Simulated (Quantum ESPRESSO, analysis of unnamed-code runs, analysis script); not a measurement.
## SnO2 (P4_2/mnm):V_O, transition levels from a 48-atom cell (Quantum ESPRESSO)

Aim: transition levels and formation energies of V_O in SnO2 (P4_2/mnm), from a cell of 48 host atoms with 1 O taken out.

Calculated with Quantum ESPRESSO 7.5; Quantum ESPRESSO plane-wave DFT, PBEsol, GBRV 1.5 PBEsol potentials.

## (1) Set-up

The cell holds 47 atoms: 16 Sn and 31 O. Cell: a = 11.508 Å, b = 11.508 Å, c = 6.749 Å, α = 54.1°, β = 54.1°, γ = 71.8°. It derives from SnO2 (space group P4_2/mnm). Nearest the centre at fractional (0.500, 0.500, 0.694): Sn39 at 2.07 Å, Sn2 at 2.07 Å, Sn37 at 2.07 Å, O45 at 2.61 Å, O29 at 2.93 Å, O19 at 2.93 Å, O20 at 2.93 Å, O30 at 2.93 Å.

Coordinates:

```
CELL_PARAMETERS angstrom
0.00000 9.54511 6.42775
9.54511 0.00000 6.42775
4.77255 4.77255 0.00000
ATOMIC_POSITIONS crystal
Sn 0.12500 0.12500 0.25000
Sn 0.37500 0.37500 0.75000
Sn 0.00000 0.00000 0.00000
Sn 0.25000 0.25000 0.50000
O 0.02815 0.22185 0.75000
O 0.27815 0.47185 0.25000
O 0.22185 0.02815 0.75000
O 0.47185 0.27815 0.25000
O 0.00000 0.00000 0.30630
O 0.25000 0.25000 0.80630
O 0.00000 0.00000 0.69370
O 0.25000 0.25000 0.19370
Sn 0.12500 0.62500 0.25000
Sn 0.37500 0.87500 0.75000
Sn 0.00000 0.50000 0.00000
Sn 0.25000 0.75000 0.50000
O 0.02815 0.72185 0.75000
O 0.27815 0.97185 0.25000
O 0.22185 0.52815 0.75000
O 0.47185 0.77815 0.25000
O 0.00000 0.50000 0.30630
O 0.25000 0.75000 0.80630
O 0.00000 0.50000 0.69370
O 0.25000 0.75000 0.19370
Sn 0.62500 0.12500 0.25000
Sn 0.87500 0.37500 0.75000
Sn 0.50000 0.00000 0.00000
Sn 0.75000 0.25000 0.50000
O 0.52815 0.22185 0.75000
O 0.77815 0.47185 0.25000
O 0.72185 0.02815 0.75000
O 0.97185 0.27815 0.25000
O 0.50000 0.00000 0.30630
O 0.75000 0.25000 0.80630
O 0.50000 0.00000 0.69370
O 0.75000 0.25000 0.19370
Sn 0.62500 0.62500 0.25000
Sn 0.87500 0.87500 0.75000
Sn 0.50000 0.50000 0.00000
Sn 0.75000 0.75000 0.50000
O 0.52815 0.72185 0.75000
O 0.77815 0.97185 0.25000
O 0.72185 0.52815 0.75000
O 0.97185 0.77815 0.25000
O 0.50000 0.50000 0.30630
O 0.75000 0.75000 0.80630
O 0.75000 0.75000 0.19370
```

Known beforehand: the electronic dielectric constant, (4.58, 4.58, 4.84) along x, y and z, and the static one, (13.34, 13.34, 10.15) along x, y and z, from a response run on this crystal (DFPT, PBEsol, ph.x of Quantum ESPRESSO) at that run's own cell.

The cell's shortest repeat is 6.7 Å.

## (2) Quantum ESPRESSO: the charge states

Each charge needs its own total energy at its own relaxed structure. These runs start from structures relaxed at a lower cutoff in the same cell. A uniform background keeps charged cells neutral.

Method: Quantum ESPRESSO plane-wave DFT, PBEsol, GBRV 1.5 PBEsol potentials. One state in full; the table below says how the others differ.

Input file pw.in:

```
&CONTROL
  calculation = 'relax'
  prefix = 'pwscf'
  outdir = './tmp'
  pseudo_dir = './pseudo'
  tprnfor = .true.
  disk_io = 'low'
  nstep = 70
  forc_conv_thr = 0.00097
  etot_conv_thr = 0.0001
/
&SYSTEM
  ibrav = 0
  nat = 47
  ntyp = 2
  ecutwfc = 40
  ecutrho = 324
  nbnd = 208
  occupations = 'fixed'
  tot_charge = 2
  nosym = .true.
/
&ELECTRONS
  conv_thr = 5d-08
  electron_maxstep = 100
  mixing_beta = 0.5
/
&IONS
  ion_dynamics = 'bfgs'
/
ATOMIC_SPECIES
Sn   118.7100 sn_pbesol_v1.4.uspp.F.UPF
O     15.9990 o_pbesol_v1.2.uspp.F.UPF
CELL_PARAMETERS angstrom
   0.0000000000    9.5451098352    6.4277502574
   9.5451098352    0.0000000000    6.4277502574
   4.7725549176    4.7725549176    0.0000000000
ATOMIC_POSITIONS crystal
Sn     0.1207968896    0.1214186734    0.2545344599
Sn     0.3608043976    0.3614183499    0.7624236142
[... 3 atom lines left out ...]
O      0.2837000414    0.4733029261    0.2390847003
[... 1 atom line left out ...]
O      0.4725975428    0.2845639034    0.2375460319
[... 10 atom lines left out ...]
O      0.2267506825    0.5256107913    0.7566134245
O      0.4743669091    0.7734372507    0.2611372099
[... 8 atom lines left out ...]
O      0.5249597165    0.2272992860    0.7569316225
O      0.7727616641    0.4750297064    0.2614536583
[... 6 atom lines left out ...]
Sn     0.6387331321    0.6394104986    0.2066523156
[... 1 atom line left out ...]
Sn     0.4997478458    0.5004123156    0.0411971674
[... 1 atom line left out ...]
O      0.5267747037    0.7162447306    0.7520898376
[... 1 atom line left out ...]
O      0.7157743966    0.5275202123    0.7525809389
[... 1 atom line left out ...]
O      0.4999732037    0.5003544792    0.3417368999
[... 1 atom line left out ...]
O      0.7528569813    0.7533153502    0.1828717902
K_POINTS crystal
1
0.25 0.25 0.25 1.0
```

Input file pp_potential.in:

```
&INPUTPP
  prefix = 'pwscf'
  outdir = './tmp'
  filplot = 'potential.dat'
  plot_num = 11
/
&PLOT
  nfile = 1
  filepp(1) = 'potential.dat'
  iflag = 3
  output_format = 6
  fileout = 'potential.cube'
/
```

The run is started by

```console
$ OMP_NUM_THREADS=1 mpirun -n 4 pw.x -in pw.in > pw.out
$ OMP_NUM_THREADS=1 mpirun -n 4 pp.x -in pp_potential.in > pp_potential.out
```

What it wrote:

```text
[shortened: banners, details of potentials and solvers, and blank lines are left out]
     one sub-group per band group will be used
     scalapack distributed-memory algorithm (size of sub-group:  2*  2 procs)
     bravais-lattice index     =            0
     lattice parameter (alat)  =      21.7462  a.u.
     unit-cell volume          =    3952.0047 (a.u.)^3
     number of atoms/cell      =           47
     number of atomic types    =            2
     number of electrons       =       408.00
     number of Kohn-Sham states=          208
     kinetic-energy cutoff     =      40.0000  Ry
     charge density cutoff     =     324.0000  Ry
     scf convergence threshold =      5.0E-08
     mixing beta               =       0.5000
     number of iterations used =            8  plain     mixing
     energy convergence thresh.=      1.0E-04
     force convergence thresh. =      9.7E-04
     Exchange-correlation= SLA  PW   PSX  PSC
                           (   1   4  10   8   0   0   0)
     nstep                     =           70
     crystal axes: (cart. coord. in units of alat)
               a(1) = (   0.000000   0.829461   0.558565 )
               a(2) = (   0.829461   0.000000   0.558565 )
               a(3) = (   0.414730   0.414730   0.000000 )
     PseudoPot. # 1 for Sn read from file:
     sn_pbesol_v1.4.uspp.F.UPF
     Pseudo is Ultrasoft + core correction, Zval = 14.0
[...]
PseudoPot. # 2 for O  read from file:
     o_pbesol_v1.2.uspp.F.UPF
     Pseudo is Ultrasoft + core correction, Zval =  6.0
[...]
atomic species   valence    mass     pseudopotential
     Sn               14.00   118.71000     Sn( 1.00)
[...]
k = 0.3014 0.3014 0.0000 ( 16914 PWs)   bands (ev):
   -12.5277 -12.2148 -12.1796 -12.1314 -12.0851 -12.0573 -11.8160 -11.7543
[...]
highest occupied, lowest unoccupied level (ev):     8.8422   10.2039
!    total energy              =   -3544.33608255 Ry
     estimated scf accuracy    <       0.00000001 Ry
[...]
convergence has been achieved in  13 iterations
     Forces acting on atoms (cartesian axes, Ry/au):
     atom    1 type  1   force =    -0.00062132   -0.00046748   -0.00072808
[...]
Total force =     0.008919     Total SCF correction =     0.000500
[...]
number of scf cycles    =   1
     number of bfgs steps    =   0
     energy             new  =   -3544.3360825533 Ry
     new trust radius        =       0.0033674264 bohr
[...]
ATOMIC_POSITIONS (crystal)
Sn               0.1207711835        0.1213844388        0.2545340379
[...]
Self-consistent Calculation
[...]
k = 0.3014 0.3014 0.0000 ( 16914 PWs)   bands (ev):
   -12.5304 -12.2041 -12.1731 -12.1280 -12.0797 -12.0520 -11.8221 -11.7501
[...]
highest occupied, lowest unoccupied level (ev):     8.8380   10.2146
!    total energy              =   -3544.33631152 Ry
[...]
convergence has been achieved in   8 iterations
     Forces acting on atoms (cartesian axes, Ry/au):
     atom    1 type  1   force =    -0.00030122   -0.00040837   -0.00005041
[...]
Total force =     0.003776     Total SCF correction =     0.000055
[...]
bfgs converged in   6 scf cycles and   5 bfgs steps
[...]
End of BFGS Geometry Optimization
     Final energy             =   -3544.3363115213 Ry
[...]
ATOMIC_POSITIONS (crystal)
Sn               0.1208210531        0.1214253761        0.2538501507
[...]
JOB DONE.
```

It took 7.6 min on 4 MPI ranks of Arm Neoverse V1, shared host; peak memory 2 GiB; 30 min of CPU time.

The runs, on 4 MPI ranks of Arm Neoverse V1, shared host:

| charge | moment held (μB) | k-points | occupations | outcome | force calls | largest force component (eV/Å) | time |
| --- | --- | --- | --- | --- | --- | --- | --- |
| +2 | no spin | one point at (¼, ¼, ¼) | fixed | converged | 6 | 0.022 | 7.6 min |
| 0 | no spin | one point at (¼, ¼, ¼) | fixed | converged | 4 | 0.020 | 4.9 min |
| +1 | 1 | one point at (¼, ¼, ¼) | fixed | converged | 4 | 0.023 | 8.7 min |

## (3) Corrections and levels

A charged cell interacts with its periodic copies and the background. The energy of a point charge, screened by the host's static dielectric constant, removes the leading part. The potential at far atoms (Gaussian weight of 0.7 Å), less the host's and less the model's, gives a shift, which enters times the charge.

The host is the defect-free supercell at the same k-points; band edges come from the unit cell, dense mesh. Chemical potentials: O (O2 molecule) and Sn (alpha-Sn (diamond)), in the same program.

Quantum ESPRESSO, by state, in eV:

| charge | moment (μB) | energy over the host, electrons at the valence top | point-charge term | shift at far sites | its spread | correction |
| --- | --- | --- | --- | --- | --- | --- |
| +2 | 0 | 437.969 | 0.760 | -0.176 | 0.219 | 0.408 |
| 0 | 0 | 439.942 | 0.000 | -0.081 | 0.059 | 0.000 |
| +1 | 1 | 438.998 | 0.190 | -0.126 | 0.148 | 0.064 |

Potentials at atomic sites for charge +2, some of the atoms:

| atom | distance from the model charge, at the starting site (Å) | potential less the host's (eV) | point-charge model (eV) |
| --- | --- | --- | --- |
| Sn2 | 2.275 | -0.663 | -0.277 |
| O45 | 2.365 | -1.525 | -0.408 |
| O19 | 2.851 | -0.096 | -0.113 |
| O43 | 2.861 | -0.151 | -0.145 |
| O12 | 3.254 | -0.631 | 0.055 |
| O22 | 3.451 | 0.065 | 0.010 |
| Sn4 | 3.800 | -0.116 | 0.093 |
| O46 | 4.252 | -0.690 | 0.115 |
| Sn14 | 4.288 | 0.106 | 0.101 |
| O33 | 4.721 | 0.004 | 0.116 |
| Sn27 | 4.831 | 0.030 | 0.122 |
| Sn38 | 5.051 | -0.121 | 0.219 |
| O17 | 5.111 | 0.006 | 0.173 |
| O44 | 5.395 | -0.016 | 0.207 |
| O35 | 5.742 | 0.168 | 0.144 |
| Sn3 | 6.744 | 0.103 | 0.253 |

Levels between the charges obtained, the lowest state of each, in eV from the valence top:

| level | corrected | uncorrected |
| --- | --- | --- |
| (+2/+1) | 0.686 | 1.030 |
| (+1/0) | 0.879 | 0.943 |

Limit set by the element alone; other compounds of these elements are not counted. Chemical potentials from the elements' reference states: O 0.00 eV, Sn -5.26 eV. Formation energy by charge state (O-rich; gap 0.90 eV):

| charge | at valence top (eV) | at conduction bottom (eV) | correction included (eV) |
| --- | --- | --- | --- |
| +2 | 1.93 | 3.74 | 0.41 |
| +1 | 2.61 | 3.52 | 0.06 |
| 0 | 3.49 | 3.49 | 0.00 |

| Fermi level (eV) | lowest formation energy (eV) |
| --- | --- |
| 0.00 | 1.93 |
| 0.08 | 2.09 |
| 0.16 | 2.26 |
| 0.25 | 2.42 |
| 0.33 | 2.58 |
| 0.41 | 2.75 |
| 0.49 | 2.92 |
| 0.58 | 3.08 |
| 0.66 | 3.24 |
| 0.74 | 3.35 |
| 0.82 | 3.44 |
| 0.90 | 3.49 |

Limit set by the element alone; other compounds of these elements are not counted. Chemical potentials from the elements' reference states: Sn 0.00 eV, O -2.63 eV. Formation energy by charge state (Sn-rich; gap 0.90 eV):

| charge | at valence top (eV) | at conduction bottom (eV) | correction included (eV) |
| --- | --- | --- | --- |
| +2 | -0.70 | 1.10 | 0.41 |
| +1 | -0.02 | 0.89 | 0.06 |
| 0 | 0.86 | 0.86 | 0.00 |

(Fermi level (eV), lowest formation energy (eV)): (0.00, -0.70), (0.08, -0.54), (0.16, -0.38), (0.25, -0.21), (0.33, -0.05), (0.41, 0.12), (0.49, 0.28), (0.58, 0.45), (0.66, 0.61), (0.74, 0.72), (0.82, 0.80), (0.90, 0.86)

## (4) Summary of results

```json
{
  "gap of the host": "0.90 eV",
  "formation energy at charge plus 2, Fermi level at the valence top, the exchanged atoms from their elements": "1.93 eV",
  "formation energy at charge 0, Fermi level at the valence top, the exchanged atoms from their elements": "3.49 eV"
}
```

With Quantum ESPRESSO, V_O has (+2/+1) at 0.69 and (+1/0) at 0.88 eV from the valence top, in doubt (see the remarks), in a gap of 0.90 eV (charges 0 to +2 were run). The largest correction, 0.408 eV at charge +2, is 0.760 eV from the point charge and -0.352 eV from the shift. (+2/+1) stands at 0.69 eV corrected and at 1.11 eV with the shift of the neutral cell alone and (+1/0) stands at 0.88 eV corrected and at 1.02 eV with the shift of the neutral cell alone; the second value is within 0.18 eV of a band edge or past it. The correction assumes a bound carrier. (+1/0) lies within 0.15 eV of a band edge, inside the error of the method. At charge +1 the highest filled level, taken at these k-points, reaches the height of the host's conduction bottom or passes it, so a bound state there is at best a resonance with the band. The potential shift scatters over the far sites; times the charge that is up to 0.44 eV, a measure of how far the corrections hold. Under Sn-rich conditions the lowest formation energy of the charges run is negative for Fermi levels from 0.00 to 0.35 eV. The elemental reference is the O2 molecule, taken at 0 K, with no correction of the binding and no zero-point energy. Limits: one k-point off the zone centre stands for the whole zone; periodic copies of the defect are only 6.7 Å apart; the host was not tested for a distortion of lower energy; PBEsol makes the gap too small and tends to spread out bound carriers; spin–orbit coupling, which can matter with heavy atoms, is left out.

[Logs are printed without paths, hosts, clocks, repeated set-up lines and the standing remarks that a program may print on its own settings, such as how far it seeks lower states.]

[Hosts, paths, dates, database ids (printed as entryN), source tags and the programs' standing remarks are cut or masked in the printed files.]

[Where a table of states has a column of steps, it counts the stored structures, which are thinned; the runs took as many ionic steps or more.]

[For some hosts the program warned that the k-mesh of the response run may be too coarse for force constants and the static dielectric constant; such warnings are not shown here.]
